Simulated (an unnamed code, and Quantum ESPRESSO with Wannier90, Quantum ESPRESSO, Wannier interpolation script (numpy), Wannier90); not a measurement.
# AlFe3: Hall conductivities by two programs

The same cell of AlFe3 goes through two programs. Which numbers are robust?

Main program and level: unnamed code, and Quantum ESPRESSO with Wannier90; PBE, plane waves, spinors with spin–orbit coupling; Wannier interpolation.

## (1) Set-up

Symmetry: Fm-3m, No. 225, cubic system. The conventional cell has a = 5.774 Å, b = 5.774 Å, c = 5.774 Å, α = 90.00°, β = 90.00°, γ = 90.00°. Al has 8 Fe at 2.50 Å nearest. Nearest to Fe lie 8 Fe at 2.50 Å. Fe has 4 Al at 2.50 Å and 4 Fe at 2.50 Å nearest. Farther neighbours are not listed.

The cell is taken from the Materials Project. The cell comes from a database of computed structures and need not be a phase that has been made.

## (2) Self-consistent run, the unnamed code

Without spin–orbit coupling the anomalous Hall conductivity of a collinear magnet vanishes, so the run uses two-component states. It also sets the energy scale for the windows of the Wannier step. With the coupling on, the direction of the moments lowers the symmetry and decides which components may be finite. A path through the zone is solved too, as a test for the model.

Starting order: parallel moments, majority spin along (0.00, 0.00, 1.00).

File input.yaml:

```yaml
crystal:
  lattice:
    - [0.0, 2.8871421494, 2.8871421494]
    - [2.8871421494, 0.0, 2.8871421494]
    - [2.8871421494, 2.8871421494, 0.0]
  atoms:
    - { symbol: Al, position: [0.0, 0.0, 0.0] }
    - { symbol: Fe, position: [0.5, 0.5, 0.5], spin: 2.8, spin_axis: [0.0, 0.0, 1.0] }
    - { symbol: Fe, position: [0.25, 0.25, 0.25], spin: 2.8, spin_axis: [0.0, 0.0, 1.0] }
    - { symbol: Fe, position: [0.75, 0.75, 0.75], spin: 2.8, spin_axis: [0.0, 0.0, 1.0] }
kpoints:
  mp_grid: { grid: [5, 5, 5] }
  band_path:
    path:
      - [0.0, 0.0, 0.0]
      - [0.5, 0.0, 0.5]
      - [0.625, 0.25, 0.625]
      - [0.375, 0.375, 0.75]
      - [0.0, 0.0, 0.0]
      - [0.5, 0.5, 0.5]
    npoints: 15
scf:
  occupations: { method: fermi_dirac, width: 0.05 }
  n_extra_bands: 37
  max_iter: 120
hamiltonian:
  xc: pbe
  pseudopotentials: { kind: nc_fr }
magnetization:
  noncollinear: true
  spin_orbit: true
basis:
  ecutwfc: 860.0
output:
  write_bands: true
  eigenvalues: true
checkpoint:
  write: ck
```

On the command line:

```
$ dft run input.yaml --threads 16 --pin off --max-ram 30720MiB --backend cpu --events-out ev --progress --plain --runs-dir out
```

Numbers of over 12 decimals in the logs are rounded to 6 here.

The program printed:

```text
Warning: basis.ecutwfc = 860 eV is below the records' recommended 1224.512381 eV, and the density's cutoff is lower with it unless basis.ecutrho_ratio is high enough to keep the records' density cutoff: compare with a run at a higher cutoff
scf.n_extra_bands = 37 over 51 filled bands (N_el = 51.0): the run solves 88 bands
Engine: dft, x86_64-unknown-linux-gnu
Pseudopotentials: kind: nc_fr
[...]
k-point 0: bands = [... 47 lower, 15.0023, 15.0028, 16.7601, 16.7834, 16.8083, 17.4869, 17.4876, 17.6061, ... 33 higher]
  k-point 1: bands = [... 47 lower, 15.0398, 15.0461, 16.3311, 16.4449, 16.4524, 17.4566, 17.4662, 17.5531, ... 33 higher]
  k-point 2: bands = [... 47 lower, 14.9492, 14.9582, 15.6929, 15.7797, 15.8735, 15.8922, 17.2670, 17.2676, ... 33 higher]
  k-point 17: bands = [... 47 lower, 15.1593, 15.1639, 15.1999, 15.4814, 15.6835, 15.7612, 16.1537, 16.3293, ... 33 higher]
[key lines of the parts left out:]
SCF converged after 20 iterations
Magnetization: |M| = 6.2623 μB,  M = (-0.0000, +0.0000, +6.2623) μB
Free energy (F): -10290.980433 eV
Fermi energy:    15.820615 eV
```

Run time: 9.1 s. Hardware: 16 threads of Intel Xeon 6975P-C (Granite Rapids), shared host; peak memory 2.7 GiB.

This step gave:

* Fermi energy: 15.82 eV
* magnetization: 6.262 μB

The run ends ferromagnetic, in the typed pattern.

The cutoff lies under the one recommended for these potentials, to save time; total energies need not be converged at it.

## (3) Overlaps and projections

Hall sums need up to millions of k-points, far too many to solve directly. Wannier functions carry the Hamiltonian from a coarse mesh to any point. States in the frozen window are kept exactly on the mesh, and the wide outer window gives the s and p orbitals states to project on.

Trial orbitals: Al 3s, Al 3p, Fe 4s, Fe 4p and Fe 3d (62 spinor functions). The windows are counted from the Fermi energy of the run before: outer to 47.4 eV above it, frozen to 2.0 eV.

input.yaml, the sections that differ from step 2:

```yaml
kpoints:
  mp_grid: { grid: [5, 5, 5] }
checkpoint:
  read: ck
  post_process_only: true
output:
  wannier:
    kmesh: [4, 4, 4]
    projections:
      - { species: Al, l: s, shell: 3 }
      - { species: Al, l: p, shell: 3 }
      - { species: Fe, l: s, shell: 4 }
      - { species: Fe, l: p, shell: 4 }
      - { species: Fe, l: d, shell: 3 }
    seedname: w
    disentanglement:
      window: [6.06, 63.2]
      frozen_window: [6.06, 17.82]
      conv_tol: 1.0e-07
      mix: 0.5
    minimise: true
    conv_tol: 1.0e-05
    max_iter: 1500
    write_tb: true
    ahc: { kmesh: [16, 16, 16], sigma_tolerance_s_per_cm: 25.0 }
# crystal, scf, hamiltonian, magnetization, basis: as in step 2
```

The program printed:

```text
[...]
Fe: the file doesn't list 4p, so it is added from the neutral free atom
[...]
Crystal: 4 atoms, lattice volume = 48.132 Å³
Basis set: ecut = 860 eV, 2733 PW (Γ)
Bands: 88, of which v1, the nominal top of the filled ones, is band 51 counted from 1 (50 counted from 0)
Symmetry: 8 space group operations + 8 with time reversal
[...]
k-points: 18 of 125 (time reversal used)
[...]
WARN: <dir> 1552 periodic images of 1552 elements of H(R) lie 4.88e-4 to 1.95e-3 Å beyond their element's nearest image, near the 9.77e-4 Å window within which an element is shared among its images; whether they share it moves the interpolated H(k) by 4.2e-2 eV (Frobenius norm, root mean square over the Brillouin zone); at the model's own mesh points H(k) does not change
[key lines of the parts left out:]
Magnetization: |M| = 6.2623 μB,  M = (-0.0000, +0.0000, +6.2623) μB
Free energy (F): -10290.980433 eV
Fermi energy:    15.820615 eV
```

The job ended after 51 s (16 threads; peak memory 5.6 GiB; 10 min of CPU time).

Read from the output:

- gauge-invariant spread: 36.27 Å²
- total spread: 44.81 Å²
- line searches of the spread: 62
- subspace iterations: 297
- mean miss of frozen states between mesh points: 0.01112 eV

The run warns that some states missed the solver's threshold; the test on the path below shows whether that reached the model.

## (4) Interpolation on dense meshes

Now the model is summed over the zone. Several meshes show the convergence; the finer ones use the symmetry of the state to skip equivalent points.

A script picks the subspace from the projections, lowers the spread by a short descent, and takes spin and orbital operators from the orthonormalised projections. Pairs of states closer than 0.02 eV are damped in the spin and orbital sums (the key broadening serves the optics alone). Meshes are rounded to multiples of the Wannier mesh, and the results are averaged over the point group, which imposes its zeros and equalities. The tops of the windows are set anew from the energies on the Wannier mesh. Vectors are given as (σ_yz, σ_zx, σ_xy). The axis is that of the majority spin, which the programs print as a positive magnetization (up less down electrons); the magnetic moment of electrons points against their spin, so papers that count along it give the other sign.

File berry.in:

```
seed = w
model = projections
fermi_energy = 15.82061
temperature = 300
threads = 16
electrons = 27
moments = 0.000 0.000 -0.064  -0.000 -0.000 2.350  0.000 -0.000 1.974  0.000 0.000 1.974
meshes = 28 28 28  64 64 64  96 96 96
reduce_mesh = true
outer_window = 6.06 63.18
frozen_window = 6.06 17.82
subspace_iterations = 15
spread_steps = 150
start = atomic
broadening = 0.05
plane = -0.0 -0.5 -0.5  0 1 0  0 0 1
plane_points = 61
node_window = 0.2
node_mesh = 10
tight_binding_limit = true
bands_file = bands.tsv
path = 0 0 0  0.5 0 0.5  0.625 0.25 0.625  0.375 0.375 0.75  0 0 0  0.5 0.5 0.5
check_window = 1.5
```

On the command line:

```
$ python berry.py berry.in
```

The program printed:

```text
Wannier interpolation of Berry-phase quantities

 bands 166, functions 62, k-points 64 (4 4 4), neighbours 8
 states in the outer window: 124 to 141; frozen: 32 to 38
 subspace: Omega_I = 36.7370 A^2 after 15 iterations; least singular value of the projections 8.79e-02; spread descent 19 steps; share on the trial orbitals 0.9836
 total spread 61.3974 A^2
   n      centre (A)                     spread (A^2)
   1    0.0000    0.0000    0.0000     1.1645
   2    0.0000    0.0000    0.0000     1.1595
   3    0.0000    0.0000    0.0000     1.2114
   4    0.0000    0.0000    0.0000     1.2137
   5    0.0000    0.0000    0.0000     1.2114
   6    0.0000    0.0000    0.0000     1.2134
[...]
sums are averaged over 16 operations of the point group (8 with time reversal)
 Fermi level of the model for 27 electrons at 300 K: 15.7971 eV (-24 meV from the typed one)

 bands on the path within 1.5 eV of the Fermi level: miss against the run's own, r.m.s. 11.3 meV, largest 87 meV (2179 levels)
 model ready after 26 s

 anomalous Hall conductivity at the Fermi level (S/cm)
   mesh            T = 0: yz          zx          xy    |  T: yz          zx          xy       seconds   points summed
   28   28   28          0.0         0.0      -341.1  |         0.0         0.0      -499.3      13.9     21952
   64   64   64          0.0         0.0      -416.4  |         0.0         0.0      -512.7      14.0     22336
   96   96   96          0.0         0.0      -256.9  |         0.0         0.0      -493.8      50.5     68032
 mesh 28 28 28: spin Hall z:xy x:yz y:zx    -150.8      58.2      92.9; orbital    2179.2    2239.2    2189.2; Nernst   0.000   0.000  -4.079
 mesh 64 64 64: spin Hall z:xy x:yz y:zx    -150.4      58.0     106.3; orbital    2175.9    2235.7    2188.1; Nernst   0.000   0.000  -4.359
 mesh 96 96 96: spin Hall z:xy x:yz y:zx    -150.8      62.9     104.3; orbital    2176.2    2237.5    2188.3; Nernst   0.000   0.000  -4.099
 without the off-diagonal position elements, mesh 64 64 64, at T:         0.0         0.0      -510.5
 largest part removed by the averaging on the shifted mesh 28 28 28 (noise of model and mesh): ahc 21, shc 19, ohc 11

 at the Fermi level, T = 300 K: states below 27.000, density of states 4.093 /eV a cell
 anomalous Nernst conductivity yz zx xy (A/(m K)):     0.000     0.000    -4.099
 plasma energies xx yy zz (eV):    4.492    4.492    4.481
 spin moment of the model (muB):    0.000    0.000    6.392
 orbital moment about the atoms (muB):   0.0000   0.0000   0.2184
 spin Hall conductivity ((hbar/e) S/cm); rows current, columns field
   x         0.0        0.0        0.0
             0.0        0.0       62.9
             0.0     -104.3        0.0
   y         0.0        0.0      -62.9
             0.0        0.0        0.0
           104.3        0.0        0.0
   z         0.0     -150.8        0.0
           150.8        0.0        0.0
             0.0        0.0        0.0
 orbital (atom-centred) Hall conductivity ((hbar/e) S/cm); rows current, columns field
   x         0.0        0.0        0.0
             0.0        0.0     2237.5
             0.0    -2188.3        0.0
   y         0.0        0.0    -2237.5
             0.0        0.0        0.0
          2188.3        0.0        0.0
   z         0.0     2176.2        0.0
         -2176.2        0.0        0.0
             0.0        0.0        0.0
[...]
curvature map on 61 x 61 points: largest |Omega| x y z (A^2)      339.5      240.9      230.3

 touching points of neighbouring bands within 0.2 eV: 40 found (18 s; the search isn't exhaustive)
    k (fractional)              lower band  E-EF (eV)  Chern number
   0.3184   0.0095   0.3279       26       0.102 line or unresolved
   0.0095   0.3184   0.3279       26       0.102 line or unresolved
   0.4285   0.4285   0.2972       26      -0.061 line or unresolved
   0.2909  -0.3171   0.0000       27      -0.184 line or unresolved
  -0.3171   0.2909   0.0000       27      -0.184 line or unresolved
  -0.3614  -0.0155  -0.3769       26       0.024 line or unresolved
  -0.0155  -0.3614  -0.3769       26       0.024 line or unresolved
   0.4313  -0.1562   0.0000       27      -0.136 line or unresolved
  -0.1562   0.4313   0.0000       27      -0.136 line or unresolved
   0.4188  -0.0001   0.4188       28       0.012 line or unresolved
  -0.0001   0.4188   0.4188       28       0.012 line or unresolved
  -0.4094  -0.4271   0.0000       28       0.021 line or unresolved
  -0.4271  -0.4094   0.0000       28       0.021 line or unresolved
   0.0235   0.3845   0.4079       26      -0.004 line or unresolved
   0.3845   0.0235   0.4079       26      -0.004 line or unresolved
   0.4270   0.4270   0.0177       28       0.021 line or unresolved
   0.2720   0.2720  -0.4016       26      -0.187 line or unresolved
  -0.2720   0.3264   0.0000       26      -0.187 line or unresolved
   0.3264  -0.2720   0.0000       26      -0.187 line or unresolved
   0.1853   0.4423   0.0000       27      -0.052 line or unresolved
   0.4423   0.1853   0.0000       27      -0.052 line or unresolved
   0.4423   0.4423   0.2570       27      -0.052 line or unresolved
   0.0838  -0.4106   0.4310       29      -0.048 line or unresolved
  -0.4106   0.0838   0.4310       29      -0.048 line or unresolved
   0.3174  -0.2887   0.0287       26      -0.190 line or unresolved
  -0.2887   0.3174   0.0287       26      -0.190 line or unresolved
   0.2365  -0.4985  -0.2620       29      -0.093 line or unresolved
  -0.4985   0.2365  -0.2620       29      -0.093 line or unresolved
   0.3230   0.3230  -0.4307       27      -0.099 line or unresolved
   0.3171   0.3171  -0.3920       27      -0.184 line or unresolved
   0.4847  -0.2762   0.2085       29      -0.081 line or unresolved
  -0.2761   0.4847   0.2085       29      -0.081 line or unresolved
  -0.1562  -0.1562   0.4125       27      -0.136 line or unresolved
  -0.4470   0.0520   0.1062       28      -0.065 line or unresolved
   0.0520  -0.4470   0.1062       28      -0.065 line or unresolved
  -0.4512  -0.4512   0.0000       29       0.028 line or unresolved
  -0.1853  -0.1853   0.2570       27      -0.052 line or unresolved
  -0.2720  -0.2720   0.4016       26      -0.187 line or unresolved
   0.4648   0.4199  -0.0449       29      -0.004 line or unresolved
   0.4199   0.4648  -0.0449       29      -0.004 line or unresolved

 done after 142 s
```

Elapsed: 2.4 min, on 16 threads; peak memory 1.1 GiB; 23 min of CPU time.

Counting electrons on the dense mesh moves the Fermi energy by -24 meV from the typed one; the mesh and smearing of the self-consistent run and the miss of the model all enter. All sums of the script use the moved value.

The model follows the run's bands within 1.5 eV of the Fermi energy to 11 meV r.m.s. and 87 meV at worst, inside the 50 and 400 meV that were set as limits.

On the meshes from coarse to fine the Hall conductivity along the spin axis at 300 K reads -499, -513 and -494 S/cm. The last step changes it by about 4 %.

On the meshes from coarse to fine the spin Hall component z:xy at 300 K reads -151, -150 and -151 (hbar/e) S/cm. The last step changes it by under 1 %, so at the Fermi energy the sum has settled for this model.

T = 300 K, mesh [96, 96, 96]. Anomalous Hall conductivity, xy against shift of the Fermi energy, zero at the neutral filling:

shift of the Fermi energy (eV), anomalous Hall conductivity, xy (S/cm) and a bar from the least value:
```
    -1.50       -322 ##################
    -1.40       -334 ##################
    -1.30        418 ##############################
    -1.20        -73 ######################
    -1.10       -456 ################
    -1.00        -51 ######################
    -0.90       -129 #####################
    -0.80       -496 ###############
    -0.65       -908 ########
    -0.55      -1426 
    -0.45      -1122 #####
    -0.35       -832 ##########
    -0.25       -426 ################
    -0.15       -674 ############
    -0.05       -822 ##########
     0.00       -494 ###############
     0.05       -268 ###################
     0.15       -127 #####################
     0.25        -82 ######################
     0.35       -144 #####################
     0.45       -163 #####################
     0.55       -201 ####################
     0.65       -146 #####################
     0.80        -91 ######################
     0.90        -85 ######################
     1.00        -96 ######################
     1.10       -142 #####################
     1.20       -242 ###################
     1.30       -527 ###############
     1.40       -364 #################
     1.50       -324 ##################
```

T = 300 K, mesh [96, 96, 96]. Table of spin Hall conductivity, z:xy by shift of the Fermi energy, zero at the neutral filling:

| shift of the Fermi energy (eV) | spin Hall conductivity, z:xy ((hbar/e) S/cm) |
| --- | --- |
| -1.50 | -4.3 |
| -1.40 | 8.5 |
| -1.35 | 11.5 |
| -1.25 | -162 |
| -1.20 | -120 |
| -1.10 | 34.8 |
| -1.00 | -2.4 |
| -0.95 | -39.8 |
| -0.85 | 30.3 |
| -0.75 | 59.2 |
| -0.70 | 92.3 |
| -0.60 | 364 |
| -0.55 | 420 |
| -0.45 | 19.7 |
| -0.35 | -188 |
| -0.30 | -140 |
| -0.20 | -88.1 |
| -0.10 | -335 |
| -0.05 | -275 |
| 0.00 | -151 |
| 0.05 | -73.8 |
| 0.10 | -38.8 |
| 0.20 | -19.1 |
| 0.30 | -13.8 |
| 0.35 | -7.2 |
| 0.45 | -6.9 |
| 0.55 | -1.4 |
| 0.60 | 19.8 |
| 0.70 | 73.6 |
| 0.75 | 85 |
| 0.85 | 49.6 |
| 0.95 | 45.1 |
| 1.00 | 55.1 |
| 1.10 | 67.4 |
| 1.20 | 94.2 |
| 1.25 | 116 |
| 1.35 | 190 |
| 1.40 | 246 |
| 1.50 | 276 |

## (5) The state with spin–orbit coupling, Quantum ESPRESSO

The second program starts from the same cell and the same pattern of moments (typed as fractions of the valence charge, somewhat larger).

Starting order: parallel moments, majority spin along (0.00, 0.00, 1.00).

File scf.in:

```
&control
  calculation = 'scf', prefix = 'w', outdir = './tmp', pseudo_dir = './pseudo'
/
&system
  ibrav = 0, nat = 4, ntyp = 2
  ecutwfc = 77
  occupations = 'smearing', smearing = 'fd', degauss = 0.003675
  nbnd = 89
  noncolin = .true., lspinorb = .true.
  starting_magnetization(2) = 0.262, angle1(2) = 0.0000, angle2(2) = 0.0000
/
&electrons
  conv_thr = 1e-09, mixing_beta = 0.4, mixing_mode = 'plain', electron_maxstep = 100
/
CELL_PARAMETERS angstrom
 0.00000000 2.88714215 2.88714215
 2.88714215 0.00000000 2.88714215
 2.88714215 2.88714215 0.00000000
ATOMIC_SPECIES
 Al 1.0 Al.upf
 Fe 1.0 Fe.upf
ATOMIC_POSITIONS crystal
 Al 0.00000000 0.00000000 0.00000000
 Fe 0.50000000 0.50000000 0.50000000
 Fe 0.25000000 0.25000000 0.25000000
 Fe 0.75000000 0.75000000 0.75000000
K_POINTS automatic
 6 6 6 0 0 0
```

On the command line:

```
$ OMP_NUM_THREADS=1 mpirun -n 16 pw.x -nk 8 -in scf.in > scf.out
```

The program printed:

```text
[excerpt: banner, timings and solver notes left out]
Program PWSCF v.7.5 starts
     bravais-lattice index     =            0
     lattice parameter (alat)  =       7.7158  a.u.
     unit-cell volume          =     324.8113 (a.u.)^3
     number of atoms/cell      =            4
     number of atomic types    =            2
     number of electrons       =        51.00
     number of Kohn-Sham states=           89
[...]
Called by *egterg:
     Called by h_psi:
     General routines
     Parallel routines
=------------------------------------------------------------------------------=
   JOB DONE.
=------------------------------------------------------------------------------=
=------------------------------------------------------------------------------=
   JOB DONE.
=------------------------------------------------------------------------------=
[key lines of the parts left out:]
total magnetization       =    -0.00    -0.00     6.42 Bohr mag/cell
!    total energy              =    -756.61658996 Ry
the Fermi energy is    15.8445 ev
convergence has been achieved in  14 iterations
```

Hardware: 16 MPI ranks.

Numbers from this step:

```yaml
fermi_energy: 15.84 eV
magnetization: 0, 0, 6.42 μB
absolute_magnetization: 7.18 μB
```

The run ends ferromagnetic, in the typed pattern.

(Part 1 of 2 ends here.)

[Logs and program files are shortened in this print: banners, set-up blocks, solver, clock and traceback lines can be left out without a mark of their own.]

[Logs are printed without paths, hosts, clocks, repeated set-up lines and the standing remarks that a program may print on its own settings, such as how far it seeks lower states.]

[Hosts, paths, dates, database ids (printed as entryN), source tags and the programs' standing remarks are cut or masked in the printed files.]

[Where a cell is said to come from a database of computed structures, the database is the Materials Project.]

[Lattice constants of own cells that a recipe calls measured were typed without a cited source.]
